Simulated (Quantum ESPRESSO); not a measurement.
## Bands by layer and vacuum level of the (001) face of hcp Be (8-atom slab)

How far below the vacuum do the levels of the (001) face of hcp Be (8-atom slab) lie, and where along the normal do they sit?

Method: DFT, PBEsol, plane waves, ultrasoft GBRV pseudopotentials, scalar-relativistic, in Quantum ESPRESSO 7.5.

## (1) The starting structure

The cell holds 8 atoms: 8 Be. Cell: a = 2.285 Å, b = 2.285 Å, c = 26.545 Å, α = 90.0°, β = 90.0°, γ = 120.0°. It derives from Be. How the cell was made: stoichiometric; both faces alike. Regions: L1, 1 atom (1 Be); L2, 1 atom (1 Be); L3, 1 atom (1 Be); mid, 2 atoms (2 Be); rest, 3 atoms (3 Be). Vacuum lies along c.

Coordinates:

```cif
data_structure
_symmetry_space_group_name_H-M 'P 1'
_symmetry_Int_Tables_number 1
_cell_length_a 2.2853
_cell_length_b 2.2853
_cell_length_c 26.5447
_cell_angle_alpha 90.000
_cell_angle_beta 90.000
_cell_angle_gamma 120.000
_cell_volume 120.06
loop_
_atom_site_label
_atom_site_type_symbol
_atom_site_fract_x
_atom_site_fract_y
_atom_site_fract_z
_atom_site_occupancy
Be1 Be 0.33333 0.66667 0.73629 1
Be2 Be 0.66667 0.33333 0.66878 1
Be3 Be 0.33333 0.66667 0.60127 1
Be4 Be 0.66667 0.33333 0.53376 1
Be5 Be 0.33333 0.66667 0.46624 1
Be6 Be 0.66667 0.33333 0.39873 1
Be7 Be 0.33333 0.66667 0.33122 1
Be8 Be 0.66667 0.33333 0.26371 1
```

## (2) Relaxation

The cut or typed positions aren't at rest, and spectra shift with geometry, so the relaxation comes first. 2 atoms are held to stand for the bulk.

The input, relax.in:

```
&control
  calculation = 'relax'
  prefix = 'pes'
  outdir = './tmp'
  pseudo_dir = './pp'
  tprnfor = .true.
  nstep = 45
  forc_conv_thr = 0.00117
/
&system
  ibrav = 0
  nat = 8
  ntyp = 1
  ecutwfc = 40.0
  ecutrho = 200.0
  occupations = 'smearing'
  nbnd = 24
  smearing = 'fd'
  degauss = 0.00367
/
&electrons
  conv_thr = 4.8e-08
  mixing_beta = 0.3
  electron_maxstep = 120
  mixing_mode = 'local-TF'
/
&ions
/
ATOMIC_SPECIES
Be 9.0122 be_pbesol_v1.4.uspp.F.UPF
CELL_PARAMETERS angstrom
 2.285300000 0.000000000 0.000000000
 -1.142650000 1.979127855 0.000000000
 0.000000000 0.000000000 26.544700000
ATOMIC_POSITIONS crystal
Be 0.333333333 0.666666667 0.736293874
Be 0.666666667 0.333333333 0.668781339
Be 0.333333333 0.666666667 0.601268803
Be 0.666666667 0.333333333 0.533756268 0 0 0
Be 0.333333333 0.666666667 0.466243732 0 0 0
Be 0.666666667 0.333333333 0.398731197
Be 0.333333333 0.666666667 0.331218661
Be 0.666666667 0.333333333 0.263706126
K_POINTS automatic
18 18 1 0 0 0
```

Launch:

```console
OMP_NUM_THREADS=1 mpirun -n 4 pw.x -nk 4 -in relax.in > relax.out
```

What it wrote:

```text
Program PWSCF v.7.5 starts

     This program is part of the open-source Quantum ESPRESSO suite
     for quantum simulation of materials; please cite
         "P. Giannozzi et al., J. Phys.:Condens. Matter 21 395502 (2009);
         "P. Giannozzi et al., J. Phys.:Condens. Matter 29 465901 (2017);
         "P. Giannozzi et al., J. Chem. Phys. 152 154105 (2020);
          URL
     in publications or presentations arising from this work. More details at

     Parallel version (MPI & OpenMP), running on       4 processor cores
     Number of MPI processes:                 4
     Threads/MPI process:                     1

     MPI processes distributed on     1 nodes
     130403 MiB available memory on the printing compute node when the environment starts

     Current dimensions of program PWSCF are:
     Max number of different atomic species (ntypx) = 10
     Max number of k-points (npk) =  40000
     Max angular momentum in pseudopotentials (lmaxx) =  4
     Message from routine setup:
     using ibrav=0 with symmetry is DISCOURAGED, use correct ibrav instead

     K-points division:     npool     =       4
     Subspace diagonalization in iterative solution of the eigenvalue problem:
     a serial algorithm will be used

     G-vector sticks info
     --------------------
     sticks:   dense  smooth     PW     G-vecs:    dense   smooth      PW
     Sum         253     199     61                38745    27639    5157

     Using Slab Decomposition

     bravais-lattice index     =            0
     lattice parameter (alat)  =       4.3186  a.u.
     unit-cell volume          =     810.1986 (a.u.)^3
     number of atoms/cell      =            8
     number of atomic types    =            1
     number of electrons       =        32.00
     number of Kohn-Sham states=           24
     kinetic-energy cutoff     =      40.0000  Ry
     charge density cutoff     =     200.0000  Ry
     scf convergence threshold =      4.8E-08
     mixing beta               =       0.3000
     number of iterations used =            8  local-TF  mixing
     energy convergence thresh.=      1.0E-04
     force convergence thresh. =      1.2E-03
     Exchange-correlation= SLA  PW   PSX  PSC
                           (   1   4  10   8   0   0   0)
     nstep                     =           45

     celldm(1)=   4.318591  celldm(2)=   0.000000  celldm(3)=   0.000000
     celldm(4)=   0.000000  celldm(5)=   0.000000  celldm(6)=   0.000000

     crystal axes: (cart. coord. in units of alat)
               a(1) = (   1.000000   0.000000   0.000000 )
               a(2) = (  -0.500000   0.866025   0.000000 )
               a(3) = (   0.000000   0.000000  11.615412 )

     reciprocal axes: (cart. coord. in units 2 pi/alat)
               b(1) = (  1.000000  0.577350 -0.000000 )
               b(2) = (  0.000000  1.154701  0.000000 )
               b(3) = (  0.000000 -0.000000  0.086093 )

     PseudoPot. # 1 for Be read from file:
     ./pp/be_pbesol_v1.4.uspp.F.UPF
     Pseudo is Ultrasoft, Zval =  4.0
     Generated by new atomic code, or converted to UPF format
     Using radial grid of  769 points,  6 beta functions with:
                l(1) =   0
                l(2) =   0
                l(3) =   0
                l(4) =   1
                l(5) =   1
                l(6) =   2
     Q(r) pseudized with 10 coefficients,  rinner =    1.000   1.000   1.000
                                                       1.000   1.000

     atomic species   valence    mass     pseudopotential
     Be                4.00     9.01220     Be( 1.00)

     12 Sym. Ops., with inversion, found

   Cartesian axes

     site n.     atom                  positions (alat units)
         1        Be     tau(   1) = (  -0.0000000   0.5773503   8.5523564  )
         2        Be     tau(   2) = (   0.5000000   0.2886751   7.7681705  )
         3        Be     tau(   3) = (  -0.0000000   0.5773503   6.9839846  )
         4        Be     tau(   4) = (   0.5000000   0.2886751   6.1997987  )
         5        Be     tau(   5) = (  -0.0000000   0.5773503   5.4156128  )
         6        Be     tau(   6) = (   0.5000000   0.2886751   4.6314269  )
         7        Be     tau(   7) = (  -0.0000000   0.5773503   3.8472411  )
         8        Be     tau(   8) = (   0.5000000   0.2886751   3.0630552  )

     number of k points=    37  Fermi-Dirac smearing, width (Ry)=  0.0037
                       cart. coord. in units 2pi/alat
        k(    1) = (   0.0000000   0.0000000   0.0000000), wk =   0.0061728
        k(    2) = (   0.0000000   0.0641500   0.0000000), wk =   0.0370370
        k(    3) = (   0.0000000   0.1283001   0.0000000), wk =   0.0370370
        k(    4) = (   0.0000000   0.1924501   0.0000000), wk =   0.0370370
        k(    5) = (   0.0000000   0.2566001   0.0000000), wk =   0.0370370
        k(    6) = (   0.0000000   0.3207501   0.0000000), wk =   0.0370370
        k(    7) = (   0.0000000   0.3849002   0.0000000), wk =   0.0370370
        k(    8) = (   0.0000000   0.4490502   0.0000000), wk =   0.0370370
        k(    9) = (   0.0000000   0.5132002   0.0000000), wk =   0.0370370
        k(   10) = (   0.0000000  -0.5773503   0.0000000), wk =   0.0185185
        k(   11) = (   0.0555556   0.0962250   0.0000000), wk =   0.0370370
        k(   12) = (   0.0555556   0.1603751   0.0000000), wk =   0.0740741
        k(   13) = (   0.0555556   0.2245251   0.0000000), wk =   0.0740741
        k(   14) = (   0.0555556   0.2886751   0.0000000), wk =   0.0740741
        k(   15) = (   0.0555556   0.3528252   0.0000000), wk =   0.0740741
        k(   16) = (   0.0555556   0.4169752   0.0000000), wk =   0.0740741
[...]
k(   30) = (   0.1666667   0.5452753   0.0000000), wk =   0.0740741
        k(   31) = (   0.2222222   0.3849002   0.0000000), wk =   0.0370370
        k(   32) = (   0.2222222   0.4490502   0.0000000), wk =   0.0740741
        k(   33) = (   0.2222222   0.5132002   0.0000000), wk =   0.0740741
        k(   34) = (   0.2222222   0.5773503   0.0000000), wk =   0.0370370
        k(   35) = (   0.2777778   0.4811252   0.0000000), wk =   0.0370370
        k(   36) = (   0.2777778   0.5452753   0.0000000), wk =   0.0740741
        k(   37) = (   0.3333333   0.5773503   0.0000000), wk =   0.0123457

     Dense  grid:    38745 G-vectors     FFT dimensions: (  20,  20, 225)

     Smooth grid:    27639 G-vectors     FFT dimensions: (  18,  18, 216)

     Estimated max dynamical RAM per process >      64.50 MB

     Estimated total dynamical RAM >     229.62 MB

     Initial potential from superposition of free atoms

[...]
Energy error            =      2.8E-05 Ry
     Gradient error          =      1.7E-03 Ry/Bohr

     number of scf cycles    =   3
     number of bfgs steps    =   2

     energy             old  =    -224.7108616563 Ry
     energy             new  =    -224.7108897689 Ry

     CASE: energy            _new < energy            _old

     new trust radius        =       0.0055247255 bohr
     new conv_thr            =       0.0000000005 Ry

ATOMIC_POSITIONS (crystal)
Be               0.3333333330        0.6666666670        0.7365119288
Be               0.6666666670        0.3333333330        0.6685310272
Be               0.3333333330        0.6666666670        0.6012951731
Be               0.6666666670        0.3333333330        0.5337562680    0   0   0
Be               0.3333333330        0.6666666670        0.4662437320    0   0   0
Be               0.6666666670        0.3333333330        0.3987048269
Be               0.3333333330        0.6666666670        0.3314689728
Be               0.6666666670        0.3333333330        0.2634880712

     XML data file
     NEW-OLD atomic charge density approx. for the potential

     negative rho (up, down):  5.271E-05 0.000E+00

     total cpu time spent up to now is      136.1 secs

     per-process dynamical memory:    72.4 Mb

     Self-consistent Calculation

     iteration #  1     ecut=    40.00 Ry     beta= 0.30
     Davidson diagonalization with overlap
     ethr =  1.00E-06,  avg # of iterations =  3.1

     negative rho (up, down):  5.336E-05 0.000E+00

     total cpu time spent up to now is      140.6 secs

     total energy              =    -224.71092051 Ry
     estimated scf accuracy    <       0.00004464 Ry

     iteration #  2     ecut=    40.00 Ry     beta= 0.30
     Davidson diagonalization with overlap
     ethr =  1.40E-07,  avg # of iterations =  1.0

     negative rho (up, down):  5.603E-05 0.000E+00

     total cpu time spent up to now is      144.4 secs

     total energy              =    -224.71091097 Ry
     estimated scf accuracy    <       0.00002792 Ry

     iteration #  3     ecut=    40.00 Ry     beta= 0.30
     Davidson diagonalization with overlap
     ethr =  8.72E-08,  avg # of iterations =  2.0

     negative rho (up, down):  5.565E-05 0.000E+00

     total cpu time spent up to now is      148.7 secs

     total energy              =    -224.71091564 Ry
     estimated scf accuracy    <       0.00000079 Ry

     iteration #  4     ecut=    40.00 Ry     beta= 0.30
     Davidson diagonalization with overlap
     ethr =  2.48E-09,  avg # of iterations =  1.7

     negative rho (up, down):  5.462E-05 0.000E+00

     total cpu time spent up to now is      153.0 secs

     total energy              =    -224.71091565 Ry
     estimated scf accuracy    <       0.00000024 Ry

     iteration #  5     ecut=    40.00 Ry     beta= 0.30
     Davidson diagonalization with overlap
     ethr =  7.64E-10,  avg # of iterations =  2.0

     negative rho (up, down):  5.440E-05 0.000E+00

     total cpu time spent up to now is      156.9 secs

     total energy              =    -224.71091567 Ry
     estimated scf accuracy    <          5.7E-09 Ry

     iteration #  6     ecut=    40.00 Ry     beta= 0.30
     Davidson diagonalization with overlap
     ethr =  1.79E-11,  avg # of iterations =  2.1

     negative rho (up, down):  5.302E-05 0.000E+00

     total cpu time spent up to now is      163.0 secs

     total energy              =    -224.71091568 Ry
     estimated scf accuracy    <          2.9E-09 Ry

     iteration #  7     ecut=    40.00 Ry     beta= 0.30
     Davidson diagonalization with overlap
     ethr =  9.01E-12,  avg # of iterations =  2.0

     negative rho (up, down):  5.285E-05 0.000E+00

     total cpu time spent up to now is      166.7 secs

     End of self-consistent calculation

[...]
k = 0.0000-0.5774 0.0000 (  3424 PWs)   bands (ev):

[...]
k = 0.1667 0.5453 0.0000 (  3454 PWs)   bands (ev):

[...]
k = 0.2222 0.3849 0.0000 (  3482 PWs)   bands (ev):

[...]
k = 0.2222 0.4491 0.0000 (  3460 PWs)   bands (ev):

[...]
k = 0.2222 0.5132 0.0000 (  3446 PWs)   bands (ev):

[...]
k = 0.2222 0.5774 0.0000 (  3446 PWs)   bands (ev):

[...]
k = 0.2778 0.4811 0.0000 (  3458 PWs)   bands (ev):

[...]
-2.3453  -1.8217  -1.1913  -0.4356   0.4252   1.3345   2.2703   2.5407
     2.7306   3.2055   3.7917   4.5055   5.2774   6.0195   6.2477   7.2554

          k = 0.2778 0.5453 0.0000 (  3444 PWs)   bands (ev):

   -96.9352 -96.9336 -96.7871 -96.7870 -96.5002 -96.5002 -96.4360 -96.4360
    -1.0530  -0.5365   0.0272   0.5575   0.9216   0.9265   1.8027   1.8393
     2.3524   2.6259   3.0802   3.5771   4.2757   5.3568   6.6927   7.7956

          k = 0.3333 0.5774 0.0000 (  3432 PWs)   bands (ev):

   -96.9342 -96.9342 -96.7868 -96.7868 -96.5000 -96.5000 -96.4358 -96.4358
    -0.1280   0.5304   0.9766   0.9766   1.1153   1.1153   1.3701   1.4196
     1.4196   2.4310   2.7321   2.7321   3.7113   5.2166   6.8857   8.2621

     the Fermi energy is     1.8764 ev

!    total energy              =    -224.71091568 Ry
     estimated scf accuracy    <          3.3E-10 Ry
     smearing contrib. (-TS)   =      -0.00100018 Ry
     internal energy E=F+TS    =    -224.70991549 Ry

     The total energy is F=E-TS. E is the sum of the following terms:
     one-electron contribution =   -1544.85194646 Ry
     hartree contribution      =     739.84308652 Ry
     xc contribution           =     -39.53028799 Ry
     ewald contribution        =     619.82923243 Ry

     convergence has been achieved in   7 iterations

     Forces acting on atoms (cartesian axes, Ry/au):

     atom    1 type  1   force =    -0.00000000   -0.00000000    0.00098463
     atom    2 type  1   force =     0.00000000   -0.00000000   -0.00046042
     atom    3 type  1   force =    -0.00000000   -0.00000000   -0.00051776
     atom    4 type  1   force =     0.00000000    0.00000000    0.00010240
     atom    5 type  1   force =    -0.00000000   -0.00000000   -0.00010240
     atom    6 type  1   force =     0.00000000    0.00000000    0.00051776
     atom    7 type  1   force =    -0.00000000   -0.00000000    0.00046042
     atom    8 type  1   force =     0.00000000   -0.00000000   -0.00098463

     Total force =     0.001703     Total SCF correction =     0.000059
     Energy error            =      2.6E-05 Ry
     Gradient error          =      9.8E-04 Ry/Bohr

     bfgs converged in   4 scf cycles and   3 bfgs steps
     (criteria: energy <  1.0E-04 Ry, force <  1.2E-03 Ry/Bohr)

     End of BFGS Geometry Optimization

     Final energy             =    -224.7109156782 Ry

     File ./tmp/pes.bfgs deleted, as requested
Begin final coordinates

ATOMIC_POSITIONS (crystal)
Be               0.3333333330        0.6666666670        0.7365119288
Be               0.6666666670        0.3333333330        0.6685310272
Be               0.3333333330        0.6666666670        0.6012951731
Be               0.6666666670        0.3333333330        0.5337562680    0   0   0
Be               0.3333333330        0.6666666670        0.4662437320    0   0   0
Be               0.6666666670        0.3333333330        0.3987048269
Be               0.3333333330        0.6666666670        0.3314689728
Be               0.6666666670        0.3333333330        0.2634880712
End final coordinates

     XML data file, charge density, pseudopotentials, collected wavefunctions

     Called by init_run:

     Called by electrons:

     Called by c_bands:

     Called by *egterg:

     Called by h_psi:
                                        0.00s GPU  (    1199 calls)

     General routines

     Parallel routines

=------------------------------------------------------------------------------=
   JOB DONE.
=------------------------------------------------------------------------------=
```

The job ended after 2.8 min (4 MPI ranks of Intel Xeon at 2.50GHz (Skylake/Cascade Lake), shared host).

Relaxation path:

```
step  energy less that of the first step (eV)  largest force (eV/Å)
   1                                   0.0000                0.0861
   2                                  -0.0005                0.0638
   3                                  -0.0008                0.0445
   4                                  -0.0012                0.0253
```

Numbers from this step:

| Property | Result |
| --- | --- |
| free energy | -3057.3478 eV |
| Fermi energy | 1.876 eV |

From the first step to the last the energy fell by 0.001 eV, and the largest move was 0.007 Å (Be2 and 1 other atom alike).

(Part 1 of 5 ends here.)

[Logs are printed without paths, hosts, clocks, repeated set-up lines and the standing remarks that a program may print on its own settings, such as how far it seeks lower states.]

[Hosts, paths, dates, database ids (printed as entryN), source tags and the programs' standing remarks are cut or masked in the printed files.]

[Maps of the electrostatic potential energy from the unnamed code leave out the sawtooth potential of an applied field or a dipole correction, so their vacuum need not be flat; work functions include it.]
